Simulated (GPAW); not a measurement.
Computed results, one entry a study.

**Optical response of MgO (Periclase)**

The structure is cubic, space group Fm-3m (No. 225). The conventional cell has a = 4.217 Å, b = 4.217 Å, c = 4.217 Å, α = 90.00°, β = 90.00°, γ = 90.00°. Nearest to Mg lie 6 O at 2.11 Å. O has 6 Mg at 2.11 Å nearest. Farther neighbours and most contacts between anions are not listed.

```yaml
method: DFT, PBE, plane-wave PAW (GPAW data sets), scalar-relativistic, RPA, optical limit (and 1 further level or step)
program: GPAW 26.7.0
settings_of_one_run: response mesh 15×15×15, line width 0.12 eV, local field cutoff 50 eV, cutoff 550 eV, RPA kernel
cost: 2 runs, 45 s in all on 1 thread of Arm Neoverse V1, shared host (the runs of this entry)
notes: The database entry behind the starting cell differs from later determinations by our own check (about 0.1 % long). In this version of GPAW the matrix elements of the optical limit are incomplete, which can lower ε − 1 by up to a tenth where first-row anions or d states rule, and shift it by more in d metals. Excitons and phonon-assisted transitions are missing; PBE gaps are as a rule too small, which pulls the onset down and ε∞ up. Distinct maxima of Im ε, read by a parabola through the highest points, lie at 8.73 eV (3.7), 9.20 eV (3.1), 9.90 eV (3.2) and 10.85 eV (4.5).
electronic_dielectric_constant_eps_infinity_mean_over_x_y_and_z_by_symmetry_where_fewer_were_run_rpa: 3.04
main_peak_of_im_epsilon_first_axis: 10.9 eV
```

At this level (PBE, RPA) MgO has ε∞ = 3.04 and n = 1.75 at 1550 nm, and Im ε peaks at 10.9 eV. On the mesh the gap is 4.72 eV and the least direct gap 4.72 eV.

[Machine, clock and banner lines and Python warnings are left out of the logs.]

[Logs are printed without paths, hosts, clocks, repeated set-up lines and the standing remarks that a program may print on its own settings, such as how far it seeks lower states.]

[Hosts, paths, dates, database ids (printed as entryN), source tags and the programs' standing remarks are cut or masked in the printed files.]
